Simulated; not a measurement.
# KI (Fm-3m): from the cell to its phonons

Aim: the vibrations of KI (Fm-3m), their spectra, and whether the structure is stable.

Program: an electronic-structure code. Level of theory: DFT PBE, scalar-relativistic, plane waves, PAW; PAW set soft_1. Results are calculated unless marked as measured.

## (1) The structure

It takes space group Fm-3m (No. 225, cubic). Conventional cell: a = 7.066 Å, b = 7.066 Å, c = 7.066 Å, α = 90.00°, β = 90.00°, γ = 90.00°. Nearest to K lie 6 I at 3.53 Å. Nearest to I lie 6 K at 3.53 Å. Farther neighbours and most contacts between anions are not listed.

Coordinates:

```cif
data_structure
_symmetry_space_group_name_H-M 'P 1'
_symmetry_Int_Tables_number 1
_cell_length_a 4.9961
_cell_length_b 4.9961
_cell_length_c 4.9961
_cell_angle_alpha 60.000
_cell_angle_beta 60.000
_cell_angle_gamma 60.000
_cell_volume 88.18
loop_
_atom_site_label
_atom_site_type_symbol
_atom_site_fract_x
_atom_site_fract_y
_atom_site_fract_z
_atom_site_occupancy
K1 K 0.00000 0.00000 0.00000 1
I2 I 0.50000 0.50000 0.50000 1
```

## (2) Relaxation

Harmonic phonons are second derivatives at a point where the forces vanish, and they are wanted at zero stress, so atoms and cell are relaxed first.

input.yaml reads:

```yaml
crystal:
  lattice:
    - [0.0, 3.532775, 3.532775]
    - [3.532775, 0.0, 3.532775]
    - [3.532775, 3.532775, 0.0]
  atoms:
    - { symbol: K, position: [0.0, 0.0, 0.0] }
    - { symbol: I, position: [0.5, 0.5, 0.5] }
kpoints:
  mp_grid: { grid: [6, 6, 6] }
hamiltonian:
  xc: pbe
  pseudopotentials: { kind: paw, paw: { folder: soft_1 } }
scf:
  occupations: { method: gaussian, width: 0.02 }
output:
  forces: true
  stress: true
  eigenvalues: true
relax:
  adjacent_minimum: "off"
  f_tol: 0.005
  max_steps: 80
  cell: { stress_tol: 0.05 }
```

Command:

```
> dft run input.yaml --threads 4 --pin off --max-ram 7168MiB --backend cpu --events-out ev --progress --plain --runs-dir out
```

Numbers of over 12 decimals in the logs are rounded to 6 here.

Log:

```text
Engine: dft, x86_64-unknown-linux-gnu
Pseudopotentials: kind: paw
Pseudopotential: K, paw, valence charge 9, recommended cutoff 420 eV (normal), soft_1/K.paw
Pseudopotential: I, paw, valence charge 17, recommended cutoff 420 eV (normal), soft_1/I.paw
Functional definition: PBE
  parameter kappa = 0.804
  parameter beta = 0.066725
  exchange = pbe_x(kappa = kappa, mu = beta*pi^2/3)
  correlation = pbe_c(beta = beta)
Crystal: 2 atoms, lattice volume = 88.182 Å³
Basis set: ecut = 420 eV, 1759 PW (Γ), exchange–correlation on 72×72×72 points (8 copies of the dense FFT grid, shifted against one another)
Bands: 17, of which v1, the nominal top of the filled ones, is band 13 counted from 1 (12 counted from 0)
Symmetry: 48 space group operations
Space group: Fm-3m (ITA 225), of the structure as read, at distance tolerance 4.5e-5 Å
k-points: 16 of 216
Non-local potential: K, projectors of the file, l = 0: 3, l = 1: 2, l = 2: 2
Non-local potential: I, projectors of the file, l = 0: 2, l = 1: 2, l = 2: 2, l = 3: 1
PAW form: soft (Blöchl's): semilocal exchange-correlation on the pseudo side does not see the compensation charge
PAW one-centre angular grid: K, 110 points (default); XC on 64 Gauss nodes
PAW one-centre angular grid: I, 590 points (default); XC on 64 Gauss nodes
Initial density: superposition of atomic densities (chi_scale 0.1, normalization cell, long waves kept (reshape's long-wave potential 0.00 eV rms))
Initial wavefunctions: pseudopotential atomic-orbital guess
Functional: x = pbe(κ = 0.804, μ = 0.219515), c = pbe(β = 0.066725)
SCF iter   1: F=—  HF=-9055.051368 eV  |F-HF|=—  |Δ(HF+E_count)|=         —  Δρ=4.17e-2  dr2=2.94e0  ethr=3.10e-3  ⟨swp⟩=7.4  Hψ=1700  notcnv=0
preconditioner: auto → none  [insulator: Δε(μ)=2.608 eV  Ē_g=8.391 eV  σ=0.020 eV  W_gap=1.00  n_scr=14 (ndim 8)  ℏωp=11.2 eV  f_vac=0.023  D(μ)=0.00/eV (n_scr^D=0)  ε∞_Penn≈2.8]
SCF iter   2: F=—  HF=-9053.789524 eV  |F-HF|=—  |Δ(HF+E_count)|=    1.26e0  Δρ=9.30e-3  dr2=1.09e-1  ethr=3.10e-3  ⟨swp⟩=4.7  Hψ=823  notcnv=0
SCF iter   3: F=—  HF=-9053.785560 eV  |F-HF|=—  |Δ(HF+E_count)|=   3.96e-3  Δρ=4.64e-3  dr2=1.75e-2  ethr=4.20e-4  ⟨swp⟩=3.0  Hψ=473  notcnv=0
SCF iter   4: F=—  HF=-9053.796160 eV  |F-HF|=—  |Δ(HF+E_count)|=   1.06e-2  Δρ=8.32e-4  dr2=7.22e-4  ethr=6.72e-5  ⟨swp⟩=2.8  Hψ=427  notcnv=0
SCF iter   5: F=—  HF=-9053.796770 eV  |F-HF|=—  |Δ(HF+E_count)|=   6.10e-4  Δρ=1.70e-4  dr2=1.89e-5  ethr=2.78e-6  ⟨swp⟩=2.7  Hψ=529  notcnv=0
SCF iter   6: F=—  HF=-9053.796779 eV  |F-HF|=—  |Δ(HF+E_count)|=   8.89e-6  Δρ=5.03e-5  dr2=2.17e-6  ethr=7.28e-8  ⟨swp⟩=2.0  Hψ=415  notcnv=0
SCF iter   7: F=—  HF=-9053.796778 eV  |F-HF|=—  |Δ(HF+E_count)|=   1.01e-6  Δρ=1.22e-5  dr2=1.17e-7  ethr=8.34e-9  ⟨swp⟩=2.0  Hψ=443  notcnv=0
SCF iter   8: F=-9053.796778 eV  HF=-9053.796778 eV  |F-HF|=2.85e-9  |Δ(HF+E_count)|=   4.88e-8  Δρ=2.10e-6  dr2=3.54e-9  ethr=3.85e-10  ⟨swp⟩=6.8  Hψ=1438  notcnv=0
SCF 1 converged in 8 iterations: F = -9053.796778 eV  dr2 = 3.54e-9
  greatest PAW one-centre occupation: 0.999 electrons in one spin orbital (limit 2), on the I atom at site 1 (counted from 0), in its partial waves of l = 2
relax step   1: F+E_penalty+E_count = -9053.79677819 eV  Δ(F+E_penalty+E_count) = +0.000e0 eV  max|allowed force component| = 4.898e-30 eV/Å  Δτ_max = 0.0000 Å  P = +0.588 GPa  Ω = 88.182 Å³  (8 SCF iters, dr2 threshold 1.00e-7 eV, accepted)
Crystal: 2 atoms, lattice volume = 89.886 Å³
Basis set: ecut = 420 eV, 1807 PW (Γ), exchange–correlation on 72×72×72 points (8 copies of the dense FFT grid, shifted against one another)
Initial density: handed on by an earlier stage of this run
Initial wavefunctions: those handed on with the density
iter 1 solved again at ethr=1.69e-6 eV; its pass at ethr=3.10e-3 eV (dr2=4.38e-4 eV) is discarded
SCF iter   1: F=—  HF=-9053.801965 eV  |F-HF|=—  |Δ(HF+E_count)|=         —  Δρ=5.41e-4  dr2=6.90e-4  ethr=1.69e-6  ⟨swp⟩=2.1  Hψ=2032  notcnv=0
eigensolver tolerance schedule calibrated: the retry pair's looser diagonalisation under-reported the residual by θ = 0.36 (0.11/decade); ethr = c·dr2/N_el runs at the constant in force after the calibration composes with the one it found (an armed cap, an earlier calibration), c = 8.0e-2
preconditioner: auto → none  [insulator: Δε(μ)=3.948 eV  Ē_g=13.719 eV  σ=0.020 eV  W_gap=1.00  n_scr=14 (ndim 8)  ℏωp=14.7 eV  f_vac=0.146  D(μ)=0.00/eV (n_scr^D=0)  ε∞_Penn≈2.1]
SCF iter   2: F=—  HF=-9053.801659 eV  |F-HF|=—  |Δ(HF+E_count)|=   3.06e-4  Δρ=2.07e-4  dr2=3.71e-5  ethr=1.69e-6  ⟨swp⟩=2.1  Hψ=457  notcnv=0
SCF iter   3: F=—  HF=-9053.801655 eV  |F-HF|=—  |Δ(HF+E_count)|=   3.96e-6  Δρ=8.44e-5  dr2=6.15e-6  ethr=1.14e-7  ⟨swp⟩=2.0  Hψ=470  notcnv=0
SCF iter   4: F=—  HF=-9053.801657 eV  |F-HF|=—  |Δ(HF+E_count)|=   1.82e-6  Δρ=1.87e-5  dr2=4.71e-7  ethr=1.89e-8  ⟨swp⟩=2.1  Hψ=326  notcnv=0
SCF iter   5: F=-9053.801657 eV  HF=-9053.801657 eV  |F-HF|=7.98e-9  |Δ(HF+E_count)|=   1.17e-7  Δρ=3.40e-6  dr2=8.26e-9  ethr=6.16e-10  ⟨swp⟩=7.0  Hψ=1306  notcnv=0
SCF 2 converged in 5 iterations: F = -9053.801657 eV  dr2 = 8.26e-9
relax step   2: F+E_penalty+E_count = -9053.80165692 eV  Δ(F+E_penalty+E_count) = -4.879e-3 eV  max|allowed force component| = 2.564e-30 eV/Å  Δτ_max = 0.0000 Å  P = +0.344 GPa  Ω = 89.886 Å³  energy of the carried Pulay correction = -5.329e-5 eV  (5 SCF iters, dr2 threshold 2.00e-7 eV, accepted)
Crystal: 2 atoms, lattice volume = 92.408 Å³
iter 1 solved again at ethr=5.12e-6 eV; its pass at ethr=3.10e-3 eV (dr2=1.33e-3 eV) is discarded
SCF iter   1: F=—  HF=-9053.805128 eV  |F-HF|=—  |Δ(HF+E_count)|=         —  Δρ=7.89e-4  dr2=1.52e-3  ethr=5.12e-6  ⟨swp⟩=2.2  Hψ=2051  notcnv=0
preconditioner: auto → none  [insulator: Δε(μ)=3.899 eV  Ē_g=13.677 eV  σ=0.020 eV  W_gap=1.00  n_scr=14 (ndim 8)  ℏωp=14.5 eV  f_vac=0.159  D(μ)=0.00/eV (n_scr^D=0)  ε∞_Penn≈2.1]
SCF iter   2: F=—  HF=-9053.804459 eV  |F-HF|=—  |Δ(HF+E_count)|=   6.68e-4  Δρ=2.98e-4  dr2=8.22e-5  ethr=5.12e-6  ⟨swp⟩=2.4  Hψ=458  notcnv=0
SCF iter   3: F=—  HF=-9053.804440 eV  |F-HF|=—  |Δ(HF+E_count)|=   1.88e-5  Δρ=1.22e-4  dr2=1.35e-5  ethr=3.16e-7  ⟨swp⟩=2.2  Hψ=451  notcnv=0
SCF iter   4: F=—  HF=-9053.804444 eV  |F-HF|=—  |Δ(HF+E_count)|=   4.01e-6  Δρ=2.27e-5  dr2=7.16e-7  ethr=5.20e-8  ⟨swp⟩=2.1  Hψ=338  notcnv=0
SCF iter   5: F=-9053.804445 eV  HF=-9053.804445 eV  |F-HF|=1.90e-8  |Δ(HF+E_count)|=   3.10e-7  Δρ=4.91e-6  dr2=1.63e-8  ethr=7.69e-10  ⟨swp⟩=7.6  Hψ=1363  notcnv=0
SCF 3 converged in 5 iterations: F = -9053.804445 eV  dr2 = 1.63e-8
relax step   3: F+E_penalty+E_count = -9053.80444459 eV  Δ(F+E_penalty+E_count) = -2.788e-3 eV  max|allowed force component| = 1.676e-30 eV/Å  Δτ_max = 0.0000 Å  P = +0.028 GPa  Ω = 92.408 Å³  energy of the carried Pulay correction = -1.303e-4 eV  (5 SCF iters, dr2 threshold 2.00e-7 eV, accepted)
Initial wavefunctions: pseudopotential atomic-orbital guess (no wavefunctions were taken with the density)
iter 1 solved again at ethr=1.65e-6 eV; its pass at ethr=3.10e-3 eV (dr2=4.28e-4 eV) is discarded
SCF iter   1: F=—  HF=-9053.803251 eV  |F-HF|=—  |Δ(HF+E_count)|=         —  Δρ=1.39e-4  dr2=5.33e-7  ethr=1.65e-6  ⟨swp⟩=3.1  Hψ=2341  notcnv=0
eigensolver tolerance schedule: the retry pair's looser diagonalisation over-reported the residual by 801.81 of it (diagonalisation noise at 0.74 of the residual, at the tolerance the schedule requests for it); recorded, not acted on — ethr = c·dr2/N_el stays at c = 1.0e-1
preconditioner: auto → none  [insulator: Δε(μ)=3.862 eV  Ē_g=13.681 eV  σ=0.020 eV  W_gap=1.00  n_scr=14 (ndim 8)  ℏωp=14.5 eV  f_vac=0.154  D(μ)=0.00/eV (n_scr^D=0)  ε∞_Penn≈2.1]
SCF iter   2: F=—  HF=-9053.804230 eV  |F-HF|=—  |Δ(HF+E_count)|=   9.79e-4  Δρ=6.97e-5  dr2=1.46e-7  ethr=2.05e-9  ⟨swp⟩=2.6  Hψ=531  notcnv=0
SCF iter   3: F=—  HF=-9053.804521 eV  |F-HF|=—  |Δ(HF+E_count)|=   2.90e-4  Δρ=2.30e-5  dr2=1.65e-8  ethr=5.63e-10  ⟨swp⟩=2.8  Hψ=480  notcnv=0
SCF iter   4: F=—  HF=-9053.804556 eV  |F-HF|=—  |Δ(HF+E_count)|=   3.51e-5  Δρ=2.21e-6  dr2=4.18e-10  ethr=6.33e-11  ⟨swp⟩=2.0  Hψ=384  notcnv=0
SCF iter   5: F=—  HF=-9053.804556 eV  |F-HF|=—  |Δ(HF+E_count)|=   3.00e-7  Δρ=3.00e-7  dr2=4.18e-11  ethr=1.61e-12  ⟨swp⟩=2.1  Hψ=481  notcnv=0
SCF iter   6: F=-9053.804556 eV  HF=-9053.804556 eV  |F-HF|=2.00e-11  |Δ(HF+E_count)|=   4.22e-9  Δρ=7.51e-8  dr2=1.16e-11  ethr=1.00e-12  ⟨swp⟩=6.9  Hψ=1360  notcnv=0
SCF 4 converged in 6 iterations: F = -9053.804556 eV  dr2 = 1.16e-11
relax step   4: F+E_penalty+E_count = -9053.80455609 eV  Δ(F+E_penalty+E_count) = -1.115e-4 eV  max|allowed force component| = 2.235e-30 eV/Å  Δτ_max = 0.0000 Å  P = +0.026 GPa  Ω = 92.408 Å³  stress off target by 2.65e-2 GPa  SCF on the basis re-selected at this cell (its energy is not comparable with the rows above)  (6 SCF iters)
basis re-selected at this cell: Δ(F+E_penalty+E_count) = -1.115e-4 eV, ΔP = -0.002 GPa vs the last step (what re-selecting the basis moved, of the pressure what is left beyond the Pulay correction that the steps carried, after the strain that the cell walked since its last selection, with what the two solves' SCF thresholds leave and, on support functions, any second-order correction that the steps lacked; it is no m [...]
SCF converged after 6 iterations
Free energy (F): -9053.804556 eV
Harris-Foulkes:  -9053.804556 eV  (|F-HF|=2.00e-11)
Internal energy: -9053.804556 eV  (E = F + TS)
E sigma→0 (E₀):  -9053.804556 eV
Fermi energy:    3.876226 eV
--- Per-component energies (eV) ---
  E_band       = -529.837139
  E_kinetic    = 413.792569
  E_local      = -3063.535409  (includes V_loc(G=0)·N_el)
  E_nonlocal   = 128.989153
  E_hartree    = 1313.789556
  E_xc         = -243.385178
  E_vxc        = -276.470046  (∫ρ·V_xc dr)
  E_paw        = -5567.050367  (= ΣΔE_a)
  E_vpaw       = -360.190169  (= ΣTr[D̂ρ^β])
  E_aug_tail   = -0.002499  (compensation charges beyond the density's cutoff)
  E_ewald      = -2036.402380
  E_smearing   = -0.000000  (= −TS)
  E_closure    = -0.000000  (closes the sum)
  Σ components = -9053.804556   (vs F -9053.804556, Δ=0.00e0)
--- Forces (eV/Å), atoms counted from 1 ---
  atom   1  K     -0.00000000     0.00000000    -0.00000000
  atom   2  I      0.00000000     0.00000000     0.00000000
  max |Σ_I F_I| component: 2.37e-30 eV/Å
--- Stress (GPa, compression-positive) ---
        0.026481      -0.000000      -0.000000
       -0.000000       0.026481      -0.000000
       -0.000000      -0.000000       0.026481
  P = ⅓ Tr σ = 0.0265 GPa (0.265 kbar)
--- Band table (eV; the first three rows and the last of 16) ---
  k-point 0: bands = [... 9 lower, -8.4899, 1.9459, 1.9459, 1.9459, 5.8065, 8.4670, 8.4670, 8.4670]
  k-point 1: bands = [... 9 lower, -8.4327, 1.5630, 1.8660, 1.8660, 6.4044, 8.3725, 8.7443, 8.7443]
  k-point 2: bands = [... 9 lower, -8.3217, 0.9754, 1.7168, 1.7168, 7.2176, 8.8528, 9.4108, 9.4108]
  k-point 15: bands = [... 9 lower, -8.3328, 1.1403, 1.4274, 1.4497, 7.6438, 8.2176, 9.2711, 10.0986]
--- Relaxed structure (3 steps of the walk, 3 accepted, 1 SCFs on fresh bases) ---
  F+E_penalty+E_count = -9053.80455609 eV   max|allowed force component| = 2.235e-30 eV/Å   (the final SCF, on the basis selected at the relaxed cell)
  cell:  # Å, volume = 92.4083 Å³
    - [0, 3.588341, 3.588341]
    - [3.588341, 0, 3.588341]
    - [3.588341, 3.588341, 0]
  atoms:
    - { symbol: K, position: [0, 0, 0] }
    - { symbol: I, position: [0.5, 0.5, 0.5] }
```

Wall time 13 s (4 threads of Intel Xeon at 2.50GHz (Skylake/Cascade Lake), shared host); peak memory 0.39 GiB.

Step by step:

| step | energy less that of the first step (eV) | largest force component (eV/Å) | pressure (GPa) | volume (Å³) |
| --- | --- | --- | --- | --- |
| 1 | 0.0000 | 0.0000 | 0.59 | 88.18 |
| 2 | -0.0049 | 0.0000 | 0.34 | 89.89 |
| 3 | -0.0077 | 0.0000 | 0.03 | 92.41 |
| 4* | -0.0078 | 0.0000 | 0.03 | 92.41 |

Relaxation steps marked * repeat the geometry before them on a plane-wave basis chosen anew for their cell, so energy and pressure can jump there.

The run keeps the 48 symmetry operations that it works with, so distortions that break them were not tested.

| conventional cell, symmetrised | before | after | change |
| --- | --- | --- | --- |
| a (Å) | 7.066 | 7.177 | +1.6 % |
| b (Å) | 7.066 | 7.177 | +1.6 % |
| c (Å) | 7.066 | 7.177 | +1.6 % |
| volume (Å³/atom) | 44.09 | 46.20 | +4.8 % |

Final coordinates:

```xyz
2
Lattice="0.0000 3.5883 3.5883 3.5883 0.0000 3.5883 3.5883 3.5883 0.0000" Properties=species:S:1:pos:R:3 pbc="T T T"
K     0.0000    0.0000    0.0000
I     3.5883    3.5883    3.5883
```

This step gave:

| Quantity | Value |
| --- | --- |
| pressure | 0.02648 GPa |
| gap on the k-mesh | 3.861 eV |
| volume per atom | 46.20 Å³ |
| direct gap on mesh | 3.861 eV |

In this step the volume went from 44.09 to 46.20 Å³/atom.

## (3) Relaxing to small forces for the phonons

Phonons need a cell at rest on their own settings, so the relaxation is repeated with tight tolerances on forces and stress, using the mesh and the filling of the phonon run that follows.

input.yaml, the sections that differ from step 2:

```yaml
crystal:
  lattice:
    - [0.0, 3.588340984, 3.588340984]
    - [3.588340984, 0.0, 3.588340984]
    - [3.588340984, 3.588340984, 0.0]
  atoms:
    - { symbol: K, position: [0.0, 0.0, 0.0] }
    - { symbol: I, position: [0.5, 0.5, 0.5] }
kpoints:
  mp_grid: { grid: [8, 8, 8] }
scf:
  occupations: { method: fixed }
relax:
  adjacent_minimum: "off"
  f_tol: 0.001
  max_steps: 60
  cell: { stress_tol: 0.01 }
# hamiltonian, output: as in step 2
```

Log:

```text
[...]
Crystal: 2 atoms, lattice volume = 92.408 Å³
Basis set: ecut = 420 eV, 1807 PW (Γ), exchange–correlation on 72×72×72 points (8 copies of the dense FFT grid, shifted against one another)
Bands: 17, of which v1, the nominal top of the filled ones, is band 13 counted from 1 (12 counted from 0)
Symmetry: 48 space group operations
[...]
k-points: 29 of 512
[...]
k-point 28: bands = [... 9 lower, -8.3386, 1.2587, 1.2587, 1.3846, 8.3725, 8.3725, 8.4416, 9.9229]
--- Relaxed structure (3 steps of the walk, 3 accepted, 1 SCFs on fresh bases) ---
[...]
cell:  # Å, volume = 92.6379 Å³
    - [0, 3.591310, 3.591310]
    - [3.591310, 0, 3.591310]
    - [3.591310, 3.591310, 0]
  atoms:
    - { symbol: K, position: [0, 0, 0] }
    - { symbol: I, position: [0.5, 0.5, 0.5] }
[key lines of the parts left out:]
SCF converged after 6 iterations
Free energy (F): -9053.804581 eV
Fermi energy:    1.927448 eV
P = ⅓ Tr σ = 0.0000 GPa (0.000 kbar)
```

The job ended after 12 s (4 threads; peak memory 0.41 GiB).

Little changed from the start: no atom moved by 0.005 Å and no cell edge by 0.1 %.

This step gave:

```
pressure           : 2.75e-5 GPa
gap on the k-mesh  : 3.855 eV
volume per atom    : 46.32 Å³
direct gap on mesh : 3.855 eV
```

The forces vanish by symmetry and the pressure is 0.000 GPa, within the tolerances set. The cell now holds 46.32 Å³/atom.

(Part 1 of 2 ends here.)

[Logs are printed without paths, hosts, clocks, repeated set-up lines and the standing remarks that a program may print on its own settings, such as how far it seeks lower states.]

[Hosts, paths, dates, database ids (printed as entryN), source tags and the programs' standing remarks are cut or masked in the printed files.]
